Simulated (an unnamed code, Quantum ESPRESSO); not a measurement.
# H (I4/mmm): faulty phonon inputs

Aim: a sound run on H (I4/mmm), then inputs with one fault each.

Calculated with Quantum ESPRESSO 7.5; DFT LDA, scalar-relativistic, plane waves, GBRV ultrasoft pseudopotentials.

### Step 1. Starting point

Symmetry: I4/mmm, No. 139, tetragonal system. Conventional cell: a = 2.813 Å, b = 2.813 Å, c = 3.863 Å, α = 90.00°, β = 90.00°, γ = 90.00°. Nearest to H lie 1 H at 0.78 Å.

### Step 2. Self-consistent run for the response

The response is built on this ground state, so it is converged far tighter than an energy would need. With a gap, occupations are fixed, which also allows the response to an electric field.

File scf.in:

```
&control
   calculation = 'scf'
   prefix = 'x'
   outdir = './tmp'
   pseudo_dir = './pseudo'
   tprnfor = .true.
   tstress = .true.
/
&system
   ibrav = 0
   nat = 2
   ntyp = 1
   ecutwfc = 40.0
   ecutrho = 240.0
   occupations = 'fixed'
   nbnd = 3
/
&electrons
   conv_thr = 1.0d-12
   mixing_beta = 0.7
   electron_maxstep = 100
/
ATOMIC_SPECIES
 H       1.0080  H.upf
CELL_PARAMETERS angstrom
    -1.406294471    1.406294471    1.931326024
     1.406294471   -1.406294471    1.931326024
     1.406294471    1.406294471   -1.931326024
ATOMIC_POSITIONS crystal
 H      0.898806628   0.898806628   0.000000000
 H      0.101193372   0.101193372   0.000000000
K_POINTS automatic
 8 8 8 0 0 0
```

Run with:

```sh
$ OMP_NUM_THREADS=1 mpirun -n 2 pw.x -nk 2 -in scf.in > scf.out
```

Output:

```text
[banners, grids, parts of the stress and lines that vanish by symmetry left out]
Program PWSCF v.7.5
     Message from routine setup:
     using ibrav=0 with symmetry is DISCOURAGED, use correct ibrav instead
[...]
kinetic-energy cutoff     =      40.0000  Ry
     charge density cutoff     =     240.0000  Ry
     scf convergence threshold =      1.0E-12
[...]
Exchange-correlation=  SLA  PZ   NOGX NOGC
                           (   1   1   0   0   0   0   0)
[...]
16 Sym. Ops., with inversion, found
[...]
number of k points=    59
[...]
End of self-consistent calculation
[...]
highest occupied, lowest unoccupied level (ev):    -6.0304    1.0026
!    total energy              =      -2.28172379 Ry
[...]
convergence has been achieved in   7 iterations
[...]
atom    1 type  1   force =    -0.00000000    0.00000000   -0.00000947
     atom    2 type  1   force =     0.00000000   -0.00000000    0.00000947
     Total force =     0.000013     Total SCF correction =     0.000000
[...]
total   stress  (Ry/bohr**3)                   (kbar)     P=       -0.02
[...]
XML data file, charge density, pseudopotentials, collected wavefunctions

   JOB DONE.
```

Elapsed: 1.7 s, on 2 MPI ranks of Arm Neoverse N1, shared host; 3.2 s of CPU time.

Numbers from this step:

```yaml
volume_per_atom: 7.639 Å³
pressure: -0.002 GPa
gap_on_the_k_mesh: 7.033 eV
```

The cell stands at -0.002 GPa, close enough for phonons.

### Step 3. Linear response on the mesh

Linear response treats each wavevector in the unit cell, with no supercell; the 4×4×4 mesh fixes the range of the force constants to be had.

File ph.in:

```
phonons
&inputph
   prefix = 'x'
   outdir = './tmp'
   fildyn = 'x.dyn'
   tr2_ph = 1.0d-18
   epsil = .true.
   ldisp = .true.
   nq1 = 4
   nq2 = 4
   nq3 = 4
/
```

Run with:

```sh
$ OMP_NUM_THREADS=1 mpirun -n 2 ph.x -nk 2 -in ph.in > ph.out
```

Output:

```text
[banners, grids, parts of the stress and lines that vanish by symmetry left out]
[banner, memory and clock lines left out]
Program PHONON v.7.5

[...]
Exchange-correlation= PZ
                           (   1   1   0   0   0   0   0)
[...]
(  13 q-points):
[...]
kinetic-energy cut-off    =      40.0000  Ry
     charge density cut-off    =     240.0000  Ry
     convergence threshold     =      1.0E-18
[...]
Exchange-correlation= PZ
                           (   1   1   0   0   0   0   0)
[...]
q = (   0.0000000   0.0000000   0.0000000 )
     17 Sym.Ops. (with q -> -q+G )
     G cutoff =  166.8448  (   6453 G-vectors)     FFT grid: ( 25, 25, 25)
     G cutoff =  111.2299  (   3551 G-vectors)  smooth grid: ( 24, 24, 24)
     number of k points=    59
[...]
Mode symmetry, D_4h(4/mmm) point group:
[...]
Dielectric constant
[...]
End of electric fields calculation
          Dielectric constant in cartesian axis
          (       1.896387155      -0.000000000      -0.000000000 )
          (      -0.000000000       1.896387155      -0.000000000 )
          (      -0.000000000      -0.000000000       2.329043508 )
          Effective charges (d Force / dE) in cartesian axis without acoustic sum rule applied (asr)
           atom    1  H     Mean Z*:        0.00000
      Ex  (        0.00000        0.00000        0.00000 )
      Ey  (        0.00000        0.00000        0.00000 )
      Ez  (        0.00000        0.00000        0.00001 )
           atom    2  H     Mean Z*:        0.00000
      Ex  (        0.00000        0.00000        0.00000 )
      Ey  (        0.00000        0.00000        0.00000 )
      Ez  (        0.00000        0.00000        0.00001 )
          Effective charges Sum: Mean:        0.00001
[...]
Effective charges (d Force / dE) in cartesian axis with asr applied:
           atom    1  H     Mean Z*:        0.00000
[...]
atom    2  H     Mean Z*:       -0.00000
[...]
Representation #   1 mode #   1
[...]
End of self-consistent calculation
     Convergence has been achieved
     Representation #   2 modes #   2   3
[...]
End of self-consistent calculation
     Convergence has been achieved
     Representation #   3 mode #   4
[...]
End of self-consistent calculation
     Convergence has been achieved
     Representation #   4 modes #   5   6
[...]
End of self-consistent calculation
     Convergence has been achieved
[...]
Dielectric constant in cartesian axis
          (       1.896387155      -0.000000000      -0.000000000 )
          (      -0.000000000       1.896387155      -0.000000000 )
          (      -0.000000000      -0.000000000       2.329043508 )
          Effective charges (d Force / dE) in cartesian axis without acoustic sum rule applied (asr)
           atom    1  H     Mean Z*:        0.00000
      Ex  (        0.00000        0.00000        0.00000 )
      Ey  (        0.00000        0.00000        0.00000 )
      Ez  (        0.00000        0.00000        0.00001 )
           atom    2  H     Mean Z*:        0.00000
      Ex  (        0.00000        0.00000        0.00000 )
      Ey  (        0.00000        0.00000        0.00000 )
      Ez  (        0.00000        0.00000        0.00001 )
          Effective charges Sum: Mean:        0.00001
[...]
Effective charges (d Force / dE) in cartesian axis with asr applied:
           atom    1  H     Mean Z*:        0.00000
[...]
atom    2  H     Mean Z*:       -0.00000
[...]
Effective charges (d P / du) in cartesian axis
[...]
q = (    0.000000000   0.000000000   0.000000000 )
[...]
freq (    1) =      -0.219054 [THz] =      -7.306845 [cm-1]
     freq (    2) =      -0.219054 [THz] =      -7.306845 [cm-1]
     freq (    3) =       0.187205 [THz] =       6.244482 [cm-1]
     freq (    4) =       6.260762 [THz] =     208.836532 [cm-1]
     freq (    5) =       6.260762 [THz] =     208.836532 [cm-1]
     freq (    6) =     123.600717 [THz] =    4122.876139 [cm-1]
[...]
Mode symmetry, D_4h(4/mmm) point group:
     freq (   1-   2) =         -7.3  [cm-1]   --> E_u  X_5' M_5'  I
     freq (   3-   3) =          6.2  [cm-1]   --> A_2u X_4' M_4'  I
     freq (   4-   5) =        208.8  [cm-1]   --> E_g  X_5  M_5   R
     freq (   6-   6) =       4122.9  [cm-1]   --> A_1g X_1  M_1   R
[...]
Mode symmetry, C_2v (mm2)  point group:
[...]
Representation #   1 mode #   1
[...]
Convergence has been achieved
     Representation #   2 mode #   2
[...]
Convergence has been achieved
[...]
Convergence has been achieved
[...]
Convergence has been achieved
[...]
Convergence has been achieved
[...]
Convergence has been achieved
[...]
q = (    0.246414084   0.246414084   0.000000000 )
[...]
freq (    1) =      -0.581207 [THz] =     -19.386968 [cm-1]
     freq (    2) =       5.771535 [THz] =     192.517700 [cm-1]
     freq (    3) =       6.129316 [THz] =     204.451970 [cm-1]
     freq (    4) =       7.160365 [THz] =     238.844073 [cm-1]
     freq (    5) =       7.977388 [THz] =     266.097011 [cm-1]
     freq (    6) =     123.984876 [THz] =    4135.690299 [cm-1]
[...]
Mode symmetry, C_2v (mm2)  point group:
     freq (   1-   1) =        -19.4  [cm-1]   --> B_2  D_4  S_4
     freq (   2-   2) =        192.5  [cm-1]   --> B_1  D_3  S_3
     freq (   3-   3) =        204.5  [cm-1]   --> B_2  D_4  S_4
     freq (   4-   4) =        238.8  [cm-1]   --> A_1  D_1  S_1
     freq (   5-   5) =        266.1  [cm-1]   --> A_2  D_2  S_2
     freq (   6-   6) =       4135.7  [cm-1]   --> A_1  D_1  S_1
[...]
Mode symmetry, D_2h (mmm)  point group:
[...]
Convergence has been achieved
[...]
Convergence has been achieved
[...]
Convergence has been achieved
[...]
Convergence has been achieved
[...]
q = (   -0.492828168  -0.492828168   0.000000000 )
[...]
freq (    1) =      -6.100967 [THz] =    -203.506357 [cm-1]
     freq (    2) =       7.919685 [THz] =     264.172251 [cm-1]
[...]
Mode symmetry, D_2h (mmm)  point group:
     freq (   1-   1) =       -203.5  [cm-1]   --> B_2g
     freq (   2-   2) =        264.2  [cm-1]   --> B_2u
     freq (   3-   3) =        273.5  [cm-1]   --> B_1u
     freq (   4-   4) =        315.1  [cm-1]   --> B_3g
     freq (   5-   5) =        331.6  [cm-1]   --> B_3u
     freq (   6-   6) =       4148.5  [cm-1]   --> A_g
[...]
Mode symmetry, C_s (m)     point group:
[...]
q = (    0.246414084   0.000000000   0.179426342 )
[...]
Mode symmetry, C_s (m)     point group:
     freq (   1-   1) =        137.3  [cm-1]   --> A''
     freq (   2-   2) =        140.0  [cm-1]   --> A'
     freq (   3-   3) =        155.9  [cm-1]   --> A''
     freq (   4-   4) =        240.8  [cm-1]   --> A'
     freq (   5-   5) =        258.4  [cm-1]   --> A'
     freq (   6-   6) =       4136.1  [cm-1]   --> A'
[...]
Mode symmetry, C_1 (1)     point group:
[...]
q = (    0.492828168   0.246414084   0.179426342 )
[...]
Mode symmetry, C_1 (1)     point group:
     freq (   1-   1) =        -89.3  [cm-1]   --> A
     freq (   2-   2) =        228.9  [cm-1]   --> A
     freq (   3-   3) =        247.8  [cm-1]   --> A
     freq (   4-   4) =        264.0  [cm-1]   --> A
     freq (   5-   5) =        318.8  [cm-1]   --> A
     freq (   6-   6) =       4148.4  [cm-1]   --> A
[...]
Mode symmetry, C_2h (2/m)  point group:
[...]
q = (   -0.492828168  -0.000000000  -0.358852684 )
[...]
Mode symmetry, C_2h (2/m)  point group:
     freq (   1-   1) =         70.4  [cm-1]   --> B_g
     freq (   2-   2) =        191.9  [cm-1]   --> A_u
     freq (   3-   3) =        198.2  [cm-1]   --> B_u
     freq (   4-   4) =        280.1  [cm-1]   --> A_g
     freq (   5-   5) =        337.1  [cm-1]   --> B_u
     freq (   6-   6) =       4148.2  [cm-1]   --> A_g
[...]
Mode symmetry, C_s (m)     point group:
[...]
q = (   -0.246414084   0.246414084  -0.358852684 )
[...]
Mode symmetry, C_s (m)     point group:
     freq (   1-   1) =        136.0  [cm-1]   --> A''
     freq (   2-   2) =        188.9  [cm-1]   --> A'
     freq (   3-   3) =        208.6  [cm-1]   --> A'
     freq (   4-   4) =        246.5  [cm-1]   --> A''
     freq (   5-   5) =        303.7  [cm-1]   --> A'
     freq (   6-   6) =       4149.2  [cm-1]   --> A'
[...]
Mode symmetry, D_2d (-42m) point group:
[...]
Representation #   3 modes #   3   4
[...]
Representation #   4 modes #   5   6
[...]
q = (    0.492828168   0.492828168   0.358852684 )
[...]
Mode symmetry, D_2d (-42m) point group:
     freq (   1-   2) =        177.2  [cm-1]   --> E    X_5  W_3
     freq (   3-   3) =        261.3  [cm-1]   --> B_2  X_3  W_2
     freq (   4-   5) =        293.7  [cm-1]   --> E    X_5  W_3
     freq (   6-   6) =       4147.4  [cm-1]   --> A_1  X_1  W_1
[...]
Mode symmetry, C_4v (4mm)  point group:
[...]
Representation #   3 modes #   3   4
[...]
Representation #   4 modes #   5   6
[...]
Convergence has been achieved
[...]
q = (    0.000000000   0.000000000   0.358852684 )
[...]
freq (    5) =       7.647344 [THz] =     255.087942 [cm-1]
     freq (    6) =     124.531476 [THz] =    4153.922928 [cm-1]
[...]
Mode symmetry, C_4v (4mm)  point group:
     freq (   1-   2) =         78.8  [cm-1]   --> E    G_5 D_5
     freq (   3-   4) =        196.3  [cm-1]   --> E    G_5 D_5
     freq (   5-   5) =        255.1  [cm-1]   --> A_1  G_1 D_1
     freq (   6-   6) =       4153.9  [cm-1]   --> A_1  G_1 D_1
[...]
Mode symmetry, C_s (m)     point group:
[...]
Convergence has been achieved
[...]
Convergence has been achieved
[...]
Convergence has been achieved
[...]
Convergence has been achieved
[...]
Convergence has been achieved
[...]
q = (   -0.985656335  -0.246414084  -0.179426342 )
[...]
freq (    1) =      -3.715068 [THz] =    -123.921332 [cm-1]
     freq (    2) =       2.480810 [THz] =      82.750922 [cm-1]
     freq (    3) =       7.018631 [THz] =     234.116337 [cm-1]
     freq (    4) =       7.684669 [THz] =     256.332960 [cm-1]
[...]
Mode symmetry, C_s (m)     point group:
     freq (   1-   1) =       -123.9  [cm-1]   --> A''
     freq (   2-   2) =         82.8  [cm-1]   --> A'
     freq (   3-   3) =        234.1  [cm-1]   --> A''
     freq (   4-   4) =        256.3  [cm-1]   --> A'
     freq (   5-   5) =        327.5  [cm-1]   --> A'
     freq (   6-   6) =       4165.6  [cm-1]   --> A'
[...]
Mode symmetry, C_2v (mm2)  point group:
[...]
q = (    0.000000000   0.492828168   0.000000000 )
[...]
Mode symmetry, C_2v (mm2)  point group:
     freq (   1-   1) =         48.3  [cm-1]   --> A_2  D_2  S_2
     freq (   2-   2) =        162.3  [cm-1]   --> B_2  D_4  S_4
     freq (   3-   3) =        185.7  [cm-1]   --> B_1  D_3  S_3
     freq (   4-   4) =        265.2  [cm-1]   --> B_2  D_4  S_4
     freq (   5-   5) =        300.0  [cm-1]   --> A_1  D_1  S_1
     freq (   6-   6) =       4149.7  [cm-1]   --> A_1  D_1  S_1
[...]
Mode symmetry, C_2v (mm2)  point group:
[...]
q = (   -0.739242251  -0.246414084   0.000000000 )
[...]
Mode symmetry, C_2v (mm2)  point group:
     freq (   1-   1) =       -196.6  [cm-1]   --> A_2  D_2  S_2
     freq (   2-   2) =        172.9  [cm-1]   --> B_1  D_3  S_3
     freq (   3-   3) =        259.1  [cm-1]   --> A_1  D_1  S_1
     freq (   4-   4) =        300.0  [cm-1]   --> B_2  D_4  S_4
     freq (   5-   5) =        310.8  [cm-1]   --> B_1  D_3  S_3
     freq (   6-   6) =       4164.4  [cm-1]   --> A_1  D_1  S_1
[...]
Mode symmetry, D_4h(4/mmm) point group:
[...]
Representation #   1 mode #   1
[...]
Representation #   2 modes #   2   3
[...]
Representation #   3 mode #   4
[...]
End of self-consistent calculation
     Convergence has been achieved
     Representation #   4 modes #   5   6
[...]
End of self-consistent calculation
     Convergence has been achieved
[...]
q = (   -0.985656335  -0.985656335  -0.717705368 )
[...]
freq (    5) =      10.356501 [THz] =     345.455696 [cm-1]
     freq (    6) =     125.384927 [THz] =    4182.390970 [cm-1]
[...]
Mode symmetry, D_4h(4/mmm) point group:
     freq (   1-   2) =       -189.5  [cm-1]   --> E_g  X_5  M_5
     freq (   3-   4) =        271.5  [cm-1]   --> E_u  X_5' M_5'
     freq (   5-   5) =        345.5  [cm-1]   --> A_2u X_4' M_4'
     freq (   6-   6) =       4182.4  [cm-1]   --> A_1g X_1  M_1
```

Wall time 4.3 min (2 MPI ranks); 8.5 min of CPU time.

Numbers from this step:

```
miss of the charge sum rule                                        : 2.00e-5 e
largest acoustic frequency at the zone centre before the sum rule  : -7.31 cm⁻¹
highest optical zone-centre mode (no LO-TO term)                   : 4123 cm⁻¹
lowest optical zone-centre mode                                    : 208.8 cm⁻¹
mean high-frequency dielectric constant                            : 2.041
lowest mode on the q mesh (acoustic ones at the zone centre apart) : -203.5 cm⁻¹
```

Frequencies (cm⁻¹) at each irreducible wavevector; negative means imaginary. Frequencies by wavevector:

```csv
q (fractions),star,mode 1,mode 2,mode 3,mode 4,mode 5,mode 6
0 0 0,1,-7.31,-7.31,6.24,208.8,208.8,4123
0 0 0.25,4,-19.39,192.5,204.4,238.8,266.1,4136
0 0 -0.5,2,-203.5,264.2,273.5,315.1,331.6,4149
0 0.25 0,8,137.3,140,155.9,240.8,258.4,4136
0 0.25 0.25,16,-89.34,228.9,247.8,264,318.9,4148
0 -0.5 0,4,70.37,191.9,198.2,280.1,337.1,4148
0 -0.5 0.25,8,136,188.9,208.6,246.5,303.7,4149
0.25 0.25 0.25,2,177.2,177.2,261.3,293.7,293.7,4147
0.25 0.25 -0.25,2,78.81,78.81,196.2,196.2,255.1,4154
0.25 -0.5 -0.5,8,-123.9,82.75,234.1,256.3,327.5,4166
0.25 -0.25 0.25,4,48.29,162.3,185.7,265.2,300,4150
0.25 -0.25 -0.5,4,-196.6,172.9,259.1,299.9,310.8,4164
-0.5 -0.5 -0.5,1,-189.5,-189.5,271.5,271.5,345.5,4182
```

The Born charge (rows field, columns displacement), before the sum rule vanishes on all sites.

High-frequency dielectric tensor:

```
1.90 0.00 0.00
0.00 1.90 0.00
0.00 0.00 2.33
```

The acoustic modes at Γ come out as far as 7.3 cm⁻¹ from zero, where they should vanish, a small numerical error; the Born charges miss their sum rule by 2.0e-5 e, which is good.

### Step 4. Response at one wavevector: no wavevector line

A fault is put into the input on purpose.

It starts from a fresh copy of the ground state of step 2.

File ph.in:

```
phonons
&inputph
   prefix = 'x'
   outdir = './tmp'
   fildyn = 'b.dyn'
   tr2_ph = 1.0d-18
/
```

Output:

```text
[banner, memory and clock lines left out]
Program PHONON v.7.5

 %%%%%%%%%%%%%%%%%%%%%%%%%%%%%%%%%%%%%%%%%%%%%%%%%%%%%%%%%%%%%%%%%%%%%%%%%%%%%%
     Error in routine phq_readin (1):
     reading xq
 %%%%%%%%%%%%%%%%%%%%%%%%%%%%%%%%%%%%%%%%%%%%%%%%%%%%%%%%%%%%%%%%%%%%%%%%%%%%%%

     stopping ...
[abort message of the MPI launcher left out]
[abort message of the MPI launcher left out]
```

Elapsed: 0.53 s, on 2 MPI ranks.

The program refused the input: “Error in routine phq_readin (1): reading xq”.

The fault: no wavevector line.

Without ldisp the wavevector has to follow the namelist.

### Step 5. Results

| Property | Result |
| --- | --- |
| No wavevector line (ph.x) | refused: Error in routine phq_readin (1): reading xq |

**Reading.** An error message ends the chain for no wavevector line.

[Host names and launcher messages were left out of these logs when they were recorded.]

[Logs are printed without paths, hosts, clocks, repeated set-up lines and the standing remarks that a program may print on its own settings, such as how far it seeks lower states.]

[Hosts, paths, dates, database ids (printed as entryN), source tags and the programs' standing remarks are cut or masked in the printed files.]
